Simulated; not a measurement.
# Bands by layer and vacuum level of bilayer AlClO

Wanted: the bands by layer, the work function or ionisation potential, and valence spectra of bilayer AlClO.

Method: DFT, LDA, plane-wave PAW, default files, scalar-relativistic.

## Step 1: Set-up

Symmetry: Pmmn, No. 59, orthorhombic system. Conventional cell: a = 3.610 Å, b = 3.620 Å, c = 7.670 Å, α = 90.00°, β = 90.00°, γ = 90.00°. Nearest to Cl lie 2 Al at 2.52 Å. Nearest to Al lie 4 O at 1.81 to 2.06 Å and 2 Cl at 2.52 Å. Nearest to O lie 4 Al at 1.81 to 2.06 Å. Farther neighbours and most contacts between anions are not listed.

## Step 2: The crystal that the slab is cut from

The crystal itself, as given and without relaxation, is the reference for what the surface changes.

Input file input.yaml:

```yaml
crystal:
  lattice:
    - [3.61, 0.0, 0.0]
    - [0.0, 3.62, 0.0]
    - [0.0, 0.0, 7.67]
  atoms:
    - { symbol: Cl, position: [0.0, 0.0, 0.7] }
    - { symbol: Cl, position: [0.5, 0.5, 0.3] }
    - { symbol: Al, position: [0.5, 0.0, 0.93] }
    - { symbol: Al, position: [0.0, 0.5, 0.07] }
    - { symbol: O, position: [0.0, 0.0, 0.06] }
    - { symbol: O, position: [0.5, 0.5, 0.94] }
kpoints:
  mp_grid: { grid: [8, 8, 4] }
scf:
  occupations: { method: fermi_dirac, width: 0.02 }
  n_extra_bands: 12
hamiltonian:
  xc: lda
  pseudopotentials: { kind: paw }
output:
  forces: true
  stress: true
  efg: { contact_densities: true }
  dos:
    projected: true
    de: 0.05
    e_range: [-30, 12]
    nscf_kmesh: { grid: [12, 12, 6] }
```

On the command line:

```bash
$ dft run input.yaml --threads 4 --pin off --max-ram 8192MiB --backend cpu --events-out ev --progress --plain --runs-dir out
```

Numbers of over 12 decimals in the logs are rounded to 6 here.

The log of the run:

```text
scf.n_extra_bands = 12 over 16 filled bands (N_el = 32.0): the run solves 28 bands
Engine: dft, x86_64-unknown-linux-gnu
Pseudopotentials: kind: paw
Pseudopotential: Cl, paw, valence charge 7, recommended cutoff 420 eV (normal), Cl.paw
Pseudopotential: Al, paw, valence charge 3, recommended cutoff 420 eV (normal), Al.paw
Pseudopotential: O, paw, valence charge 6, recommended cutoff 420 eV (normal), O.paw
Functional definition: SPW92
  exchange = slater_x
  correlation = pw_c
Crystal: 6 atoms, lattice volume = 100.233 Å³
Basis set: ecut = 420 eV, 1945 PW (Γ)
Bands: 28, of which v1, the nominal top of the filled ones, is band 16 counted from 1 (15 counted from 0)
Symmetry: 8 space group operations
Space group: Pmmn (ITA 59), of the structure as read, at distance tolerance 4.6e-5 Å
k-points: 75 of 256
Non-local potential: Cl, projectors of the file, l = 0: 2, l = 1: 2, l = 2: 2
Non-local potential: Al, projectors of the file, l = 0: 2, l = 1: 2, l = 2: 1
Non-local potential: O, projectors of the file, l = 0: 2, l = 1: 2, l = 2: 1
PAW form: soft (Blöchl's): semilocal exchange-correlation on the pseudo side does not see the compensation charge
PAW frozen core: Cl, regenerated for the run's functional, and the local potential with it (the file was generated under x = pbe(κ = 0.804, μ = 0.219515), c = pbe(β = 0.066725))
PAW frozen core: Al, regenerated for the run's functional, and the local potential with it (the file was generated under x = pbe(κ = 0.804, μ = 0.219515), c = pbe(β = 0.066725))
PAW frozen core: O, regenerated for the run's functional, and the local potential with it (the file was generated under x = pbe(κ = 0.804, μ = 0.219515), c = pbe(β = 0.066725))
PAW one-centre angular grid: Cl, 110 points (default); XC on 64 Gauss nodes
PAW one-centre angular grid: Al, 110 points (default); XC on 64 Gauss nodes
PAW one-centre angular grid: O, 110 points (default); XC on 64 Gauss nodes
Initial density: superposition of atomic densities (neutral atoms: chi_scale 0, normalization atom), corrected by the library's trained network
Initial wavefunctions: pseudopotential atomic-orbital guess
Functional: x = slater, c = lda
SCF iter   1: F=—  HF=-4232.133162 eV  |F-HF|=—  |Δ(HF+E_count)|=         —  Δρ=1.01e-2  dr2=1.01e-1  ethr=1.77e-3  ⟨swp⟩=6.7  Hψ=11818  notcnv=0  defer=39
preconditioner: auto → none  [insulator: Δε(μ)=3.152 eV  Ē_g=15.371 eV  σ=0.020 eV  W_gap=1.00  n_scr=16 (ndim 8)  ℏωp=21.0 eV  f_vac=0.102  D(μ)=0.00/eV (n_scr^D=0)  ε∞_Penn≈2.9]
SCF iter   2: F=—  HF=-4232.105404 eV  |F-HF|=—  |Δ(HF+E_count)|=   2.78e-2  Δρ=4.80e-3  dr2=1.27e-2  ethr=3.17e-4  ⟨swp⟩=2.0  Hψ=4001  notcnv=0  defer=510
SCF iter   3: F=—  HF=-4232.101744 eV  |F-HF|=—  |Δ(HF+E_count)|=   3.66e-3  Δρ=1.68e-3  dr2=1.54e-3  ethr=3.96e-5  ⟨swp⟩=2.0  Hψ=2946  notcnv=0  defer=510
SCF iter   4: F=—  HF=-4232.101425 eV  |F-HF|=—  |Δ(HF+E_count)|=   3.19e-4  Δρ=5.94e-4  dr2=3.61e-4  ethr=4.83e-6  ⟨swp⟩=2.1  Hψ=2480  notcnv=0  defer=510
SCF iter   5: F=—  HF=-4232.101340 eV  |F-HF|=—  |Δ(HF+E_count)|=   8.48e-5  Δρ=1.22e-4  dr2=4.37e-5  ethr=1.13e-6  ⟨swp⟩=2.8  Hψ=2549  notcnv=0  defer=510
SCF iter   6: F=—  HF=-4232.101330 eV  |F-HF|=—  |Δ(HF+E_count)|=   9.88e-6  Δρ=3.76e-5  dr2=1.94e-6  ethr=1.37e-7  ⟨swp⟩=2.0  Hψ=1971  notcnv=0  defer=510
SCF iter   7: F=—  HF=-4232.101330 eV  |F-HF|=—  |Δ(HF+E_count)|=   2.34e-7  Δρ=9.12e-6  dr2=2.81e-7  ethr=6.06e-9  ⟨swp⟩=2.7  Hψ=2822  notcnv=0  defer=510
SCF iter   8: F=-4232.101330 eV  HF=-4232.101330 eV  |F-HF|=2.17e-8  |Δ(HF+E_count)|=   6.50e-8  Δρ=2.96e-6  dr2=2.48e-8  ethr=3.13e-10  ⟨swp⟩=10.3  Hψ=10287  notcnv=0
SCF 1 converged in 8 iterations: F = -4232.101330 eV  dr2 = 2.48e-8
  greatest PAW one-centre occupation: 0.898 electrons in one spin orbital (limit 2), on the Cl atom at site 1 (counted from 0), in its partial waves of l = 0
NSCF: frozen V_eff on 196 k-points
SCF converged after 8 iterations
Free energy (F): -4232.101330 eV
Harris-Foulkes:  -4232.101330 eV  (|F-HF|=2.17e-8)
Internal energy: -4232.101330 eV  (E = F + TS)
E sigma→0 (E₀):  -4232.101330 eV
Fermi energy:    4.634975 eV
--- Per-component energies (eV) ---
  E_band       = -113.646206
  E_kinetic    = 724.291707
  E_local      = -1874.205868  (includes V_loc(G=0)·N_el)
  E_nonlocal   = 178.350732
  E_hartree    = 712.971646
  E_xc         = -436.769729
  E_vxc        = -489.866046  (∫ρ·V_xc dr)
  E_paw        = -2431.311534  (= ΣΔE_a)
  E_vpaw       = -78.162815  (= ΣTr[D̂ρ^β])
  E_aug_tail   = 0.005302  (compensation charges beyond the density's cutoff)
  E_ewald      = -1106.119845
  E_core_change = 0.686260  (= ΣΔE_core)
  E_smearing   = -0.000000  (= −TS)
  E_closure    = 0.000000  (closes the sum)
  Σ components = -4232.101330   (vs F -4232.101330, Δ=0.00e0)
--- Forces (eV/Å), atoms counted from 1 ---
  atom   1  Cl     0.00000000     0.00000000     0.74643621
  atom   2  Cl     0.00000000    -0.00000000    -0.74643621
  atom   3  Al     0.00000000    -0.00000000    -2.69195112
  atom   4  Al     0.00000000     0.00000000     2.69195112
  atom   5  O      0.00000000    -0.00000000    -0.77760541
  atom   6  O      0.00000000     0.00000000     0.77760541
  max |Σ_I F_I| component: 0.00e0 eV/Å
--- Stress (GPa, compression-positive) ---
      -19.071091       0.000000      -0.000000
        0.000000      -1.193745      -0.000000
       -0.000000      -0.000000      -2.997760
  P = ⅓ Tr σ = -7.7542 GPa (-77.542 kbar)
--- PAW observables at the nuclei: V_zz in 10²¹ V/m², potentials from the cell's mean, atoms counted from 1 ---
  atom   1  Cl V_zz =   -10.375971   η = 0.8218   by run symmetry: allowed
            electrostatic potential = -1774.714999 V   contact ρ = 23906.827918 e/Å³
  atom   2  Cl V_zz =   -10.375971   η = 0.8218   by run symmetry: allowed
            electrostatic potential = -1774.714999 V   contact ρ = 23906.827918 e/Å³
  atom   3  Al V_zz =    -4.272425   η = 0.5394   by run symmetry: allowed
            electrostatic potential = -1223.505056 V   contact ρ = 9978.416828 e/Å³
  atom   4  Al V_zz =    -4.272425   η = 0.5394   by run symmetry: allowed
            electrostatic potential = -1223.505056 V   contact ρ = 9978.416828 e/Å³
  atom   5  O  V_zz =    -7.915201   η = 0.0614   by run symmetry: allowed
            electrostatic potential = -617.658738 V   contact ρ = 2123.196308 e/Å³
  atom   6  O  V_zz =    -7.915201   η = 0.0614   by run symmetry: allowed
            electrostatic potential = -617.658738 V   contact ρ = 2123.196308 e/Å³
--- Band table (eV; the first three rows and the last of 75) ---
  k-point 0: bands = [... 12 lower, 2.0997, 2.6688, 2.7835, 2.7853, 6.2594, 6.6522, 9.6278, 9.8099, ... 8 higher]
  k-point 1: bands = [... 12 lower, 2.1748, 2.3843, 2.6840, 2.8889, 6.4874, 6.6646, 9.4646, 9.7044, ... 8 higher]
  k-point 2: bands = [... 12 lower, 1.9996, 2.2209, 2.6436, 2.9335, 6.6472, 6.7577, 9.2342, 9.6444, ... 8 higher]
  k-point 74: bands = [... 12 lower, 1.7692, 1.7692, 2.0291, 2.0291, 9.3714, 9.3714, 10.5778, 10.5778, ... 8 higher]
```

Run time: 6.7 s. Hardware: 4 threads of AMD EPYC 7B13 (Zen 3), shared host; peak memory 0.55 GiB.

The column dr2 measures how far the density is from self-consistency, as an energy; F and HF (Harris–Foulkes) agree once it is small.

This step gave:

| Quantity | Value |
| --- | --- |
| free energy | -4232.1013 eV |
| Fermi energy | 4.635 eV |
| symmetry operations | 8 |
| pressure | -7.754 GPa |
| gap on the k-mesh | 3.288 eV |
| zero of energy | valence-band maximum |
| share of occupied states in no projected shell | 0.0078 of the occupied states in the window |

The DOS has structure finer than the step of the table below, so its rows give means over 1 eV, whole bins alone (the curve runs from -21.6 to 10.7 eV). Peaks (eV: height): total -13.0: 12.2, -3.8: 7.76, -0.8: 9.51, 9.9: 4.63; Cl 3p -2.1: 3.05, -0.8: 7.74; O 2p -7.6: 2.12, -6.5: 2.02, -3.8: 6.62, -0.8: 1.47; Al 3p -18.9: 1.03, 6.4: 1.59, 8.3: 2.19, 9.9: 1.13; Cl 3s -13.0: 10.7.

Table of DOS by E, zero at the valence-band maximum; means over each step; values in states/eV/cell:

| E (eV) | total | Cl 3p | O 2p | Al 3p | Cl 3s | Al 3s | O 2s |
| --- | --- | --- | --- | --- | --- | --- | --- |
| -21 | 0 | 0 | 0 | 0 | 0 | 0 | 0 |
| -20 | 0.878 | 0.00221 | 0.00618 | 0.151 | 0.00140 | 0.144 | 0.570 |
| -19 | 2.56 | 0.00197 | 0.0124 | 0.546 | 0.00103 | 0.0855 | 1.91 |
| -18 | 0.558 | 1.4e-4 | 9.5e-4 | 0.0503 | 2.1e-4 | 0.00470 | 0.499 |
| -17 | 0 | 0 | 0 | 0 | 0 | 0 | 0 |
| -16 | 0 | 0 | 0 | 0 | 0 | 0 | 0 |
| -15 | 0 | 0 | 0 | 0 | 0 | 0 | 0 |
| -14 | 0.00211 | 0 | 2.3e-5 | 3.9e-4 | 0.00164 | 4.3e-5 | 8.0e-6 |
| -13 | 4.00 | 0.0134 | 0.0260 | 0.371 | 3.48 | 0.0631 | 0.0459 |
| -12 | 0 | 0 | 0 | 0 | 0 | 0 | 0 |
| -11 | 0 | 0 | 0 | 0 | 0 | 0 | 0 |
| -10 | 0 | 0 | 0 | 0 | 0 | 0 | 0 |
| -9 | 0.149 | 0.00360 | 0.102 | 0.00358 | 2.3e-4 | 0.0380 | 3.5e-4 |
| -8 | 1.71 | 0.0333 | 1.20 | 0.123 | 0.0202 | 0.300 | 0.0248 |
| -7 | 1.55 | 0.0317 | 1.11 | 0.186 | 0.0269 | 0.146 | 0.0425 |
| -6 | 1.78 | 0.0710 | 1.29 | 0.262 | 0.0425 | 0.0512 | 0.0424 |
| -5 | 2.73 | 0.314 | 1.91 | 0.300 | 0.0678 | 0.0632 | 0.0315 |
| -4 | 3.75 | 0.396 | 2.98 | 0.204 | 0.0165 | 0.0667 | 0.0257 |
| -3 | 0.609 | 0.208 | 0.341 | 0.0362 | 0.00116 | 0.0124 | 0.00332 |
| -2 | 3.30 | 2.50 | 0.390 | 0.231 | 0.0229 | 0.0755 | 0.0444 |
| -1 | 6.69 | 5.59 | 0.804 | 0.176 | 0.0183 | 0.0230 | 0.0213 |
| 0 | 1.74 | 1.59 | 0.122 | 0.0133 | 0.00171 | 8.3e-4 | 0.00161 |
| 1 | 0 | 0 | 0 | 0 | 0 | 0 | 0 |
| 2 | 0 | 0 | 0 | 0 | 0 | 0 | 0 |
| 3 | 0.00821 | 0.00129 | 2.5e-4 | 2.0e-4 | 3.7e-4 | 0.00428 | 0.00158 |
| 4 | 0.579 | 0.0666 | 0.0283 | 0.0421 | 0.0108 | 0.325 | 0.0705 |
| 5 | 1.55 | 0.154 | 0.151 | 0.247 | 0.0114 | 0.697 | 0.154 |
| 6 | 2.45 | 0.272 | 0.183 | 0.806 | 0.0554 | 0.709 | 0.121 |
| 7 | 2.57 | 0.260 | 0.171 | 1.24 | 0.0770 | 0.364 | 0.0823 |
| 8 | 2.62 | 0.123 | 0.204 | 1.30 | 0.0413 | 0.215 | 0.0570 |
| 9 | 2.75 | 0.0899 | 0.148 | 0.986 | 0.0372 | 0.0862 | 0.0403 |
| 10 | 3.82 | 0.0868 | 0.146 | 0.906 | 0.0211 | 0.0475 | 0.0402 |

This run's widths, added to any smearing of the DOS itself: Gaussian 0.45 eV, Lorentzian 0.1 eV. Intensity against binding energy, zero at the valence-band maximum; values in % of the maximum within 13 eV:

```csv
binding energy (eV),21.2 eV,100 eV,1486.7 eV,5950 eV
-1,0.823,0.869,0.231,0.0592
0,24.0,21.7,6.73,1.46
1,96.6,95.4,26.7,6.06
2,42.5,44.9,13.0,3.64
3,5.54,9.81,1.04,0.288
4,40.4,91.5,4.89,1.48
5,23.7,54.1,4.64,2.35
6,13.7,35.0,2.87,1.61
7,10.0,26.5,2.51,1.51
8,11.8,30.7,3.01,1.90
9,0.817,2.09,0.279,0.195
10,0.164,0.470,0.170,0.146
11,0.0971,0.430,0.311,0.294
12,-,1.07,1.25,1.23
13,-,75.0,101,101
14,-,1.36,1.67,1.65
15,-,0.380,0.363,0.337
16,-,0.313,0.225,0.182
17,-,0.516,0.301,0.197
18,-,9.46,5.08,2.80
19,-,58.2,30.7,16.8
20,-,18.8,10.3,5.87
21,-,0.524,0.283,0.165
```

Maxima picked by a test of local sharpness, so broad peaks and shoulders can be missing; peaks within 0.45 eV of a curve's cut are left out. Valence peaks, by row:

```csv
photon energy (eV),binding energy (eV),height (% of the maximum within 13 eV),main shell,its share (%)
21.2,7.581,16.06,O 2p,94.27
21.2,6.481,13.61,O 2p,93.05
21.2,3.931,41.48,O 2p,83.54
21.2,0.8809,100,Cl 3p,90.5
100,18.88,61.28,O 2s,95.3
100,13.03,76.55,Cl 3s,92.71
100,7.581,42.26,O 2p,89.54
100,6.481,35.55,O 2p,89.04
100,3.931,94.24,O 2p,91.89
100,2.081,45.32,Cl 3p,68.23
100,0.8809,100,Cl 3p,74.9
1487,18.88,32.3,O 2s,97.89
1487,13.03,102.7,Cl 3s,98.13
1487,4.681,5.433,Cl 3p,34.95
1487,0.8809,27.29,Cl 3p,95.27
5950,18.88,17.66,O 2s,97.79
5950,13.03,102.6,Cl 3s,98.97
5950,0.9309,6.159,Cl 3p,88.81
```

Recipe: projected DOS times atomic cross section and asymmetry factor (linear light, 0° from the polarisation), occupied states only, Fermi edge at 300 K, a Lorentzian width of 0.1 eV growing by 0 eV per eV of binding energy, and a resolution of 0.45 eV. Curves are cut 10 eV under the photon energy, above any shell that the free atom's threshold puts out of reach, or at the lower edge of the window: 11.2 eV at 21.2 eV, 21.6 eV at 100 eV, 21.6 eV at 1486.7 eV and 21.6 eV at 5950 eV. Matrix elements of the solid and inelastic losses aren't modelled, nor non-dipole terms, which matter above 3 keV.

How the area divides among the shells (%):

| shell | 21.2 eV | 100 eV | 1486.7 eV | 5950 eV |
| --- | --- | --- | --- | --- |
| Cl 3s | 0.0 | 9.4 | 40.5 | 63.8 |
| Cl 3p | 61.2 | 24.6 | 26.0 | 8.6 |
| Al 3s | 0.3 | 1.1 | 3.3 | 4.1 |
| Al 3p | 0.1 | 1.7 | 0.6 | 0.1 |
| O 2s | 0.0 | 16.3 | 26.9 | 22.9 |
| O 2p | 38.4 | 46.8 | 2.9 | 0.5 |

Cross sections used, in Mb an electron:

| shell | 21.2 eV | 100 eV | 1486.7 eV | 5950 eV |
| --- | --- | --- | --- | --- |
| Cl 3s | - | 0.13 | 0.0012 | 4.5e-5 |
| Cl 3p | 2.7 | 0.15 | 3.8e-4 | 4.0e-6 |
| Al 3s | 0.15 | 0.053 | 3.5e-4 | 1.0e-5 |
| Al 3p | 0.070 | 0.040 | 4.0e-5 | 3.1e-7 |
| O 2s | - | 0.26 | 9.4e-4 | 1.8e-5 |
| O 2p | 2.7 | 0.29 | 6.3e-5 | 3.1e-7 |

[end of part 1 of 4]

[Logs are printed without paths, hosts, clocks, repeated set-up lines and the standing remarks that a program may print on its own settings, such as how far it seeks lower states.]

[Hosts, paths, dates, database ids (printed as entryN), source tags and the programs' standing remarks are cut or masked in the printed files.]

[Maps of the electrostatic potential energy from the program leave out the sawtooth potential of an applied field or a dipole correction, so their vacuum need not be flat; work functions include it.]
